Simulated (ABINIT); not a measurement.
## Barium: heat capacity C_V against temperature, fitted and tested on a withheld row

The database entry behind the starting cell differs from later determinations by our own check (0.1 to 0.3 % short, probably kX units), so it need not match the best structure at ambient conditions.

System: Barium, 1 Ba in the cell, space group Im-3m. Cell as run: a = 4.236, b = 4.236, c = 4.236 Å, angles 109.5, 109.5, 109.5°, 1 atoms. From the study “Barium (Im-3m): electron-phonon coupling”.

Method: DFT PBEsol, scalar-relativistic, plane waves, PseudoDojo norm-conserving pseudopotentials (ABINIT 10.8.3). Settings shared by all rows: cutoff 21.5 Ha, 8×8×8 k-mesh, nonlocal form Legendre, Gaussian occupations, smearing width 0.01 Ha, 4×4×4 q-mesh, DOS mesh 13×13×13. These meshes don't fix the electron-phonon coupling of Barium (Im-3m): λ on the q mesh runs from 0.28 to 0.44 with the way of summing, weak coupling throughout. These are harmonic frequencies at zero temperature: anharmonic shifts and linewidths and thermal expansion are left out. Spin-orbit coupling is left out, which can matter for the heavy elements here.

Harmonic thermodynamic functions per atom, summed over the density of states scaled to three modes an atom; melting is ignored.

Results; the value marked ? is withheld:

```tsv
temperature (K)	heat capacity C_V (J/mol-atom/K)
0	0.00
50	20.57
100	23.72
200	24.63
300	?
400	24.86
500	24.89
600	24.91
700	24.92
800	24.92
900	24.93
1000	24.93
```

Choose a law, fit it, and give the withheld heat capacity C_V (temperature = 300 K).

**Law.** At high temperature the harmonic heat capacity approaches 3R as C_V = 3R (1 − Θ²/20T² + b/T⁴), a parabola in 1/T², with Θ the second-moment Debye temperature. Only rows above 0.85 × 3R are used. In symbols, C_V = c0 + c1 w + c2 w², w = 10⁴/T², with heat capacity C_V in J/mol-atom/K.

**Fit.** Least squares on 9 rows gives c0 = 24.9428, c1 = -1.2663 and c2 = 0.04359.

```tsv
temperature (K)	w	computed	fit	computed − fit
100	1	23.72	23.720	0.000
200	0.25	24.63	24.629	0.001
400	0.0625	24.86	24.864	-0.004
500	0.04	24.89	24.892	-0.002
600	0.027778	24.91	24.908	0.002
700	0.020408	24.92	24.917	0.003
800	0.015625	24.92	24.923	-0.003
900	0.012346	24.93	24.927	0.003
1000	0.01	24.93	24.930	0.000
```

The intercept, 24.94, stands against 3R = 24.94 J/(mol K). From the linear term, Θ = √(−20 × 10⁴ c1 / c0) = 101 K.

**Prediction.** At temperature = 300 K, w = 0.11111, so the law predicts 24.803 J/mol-atom/K. The computed value is 24.80 J/mol-atom/K, within one unit of its last digit of the prediction. The row lies between fitted rows, so this is an interpolation. The miss is of the size of the rounding of the printed values.

Measured cost of this study's runs, whether or not they are used above (ABINIT, PBEsol, Ba, 1 atom, k-mesh 8×8×8, cutoff 21.5 Ha), on shared hosts:

| run | q-mesh | hardware | wall time |
| --- | --- | --- | --- |
| single point | – | 4 MPI ranks of AMD EPYC 9R14 (Zen 4) | 6.2 s |
| phonons by linear response | 4×4×4 | 4 MPI ranks of AMD EPYC 9R14 (Zen 4) | 8.3 min |
| phonon density of states | 4×4×4 | 1 thread of AMD EPYC 9R14 (Zen 4) | 0.79 s |

Each time is that of one step. Some steps read the files of earlier runs, which need not all be listed here.

[Host names and launcher messages were left out of these logs when they were recorded.]

[Logs are printed without paths, hosts, clocks, repeated set-up lines and the standing remarks that a program may print on its own settings, such as how far it seeks lower states.]

[Hosts, paths, dates, database ids (printed as entryN), source tags and the programs' standing remarks are cut or masked in the printed files.]
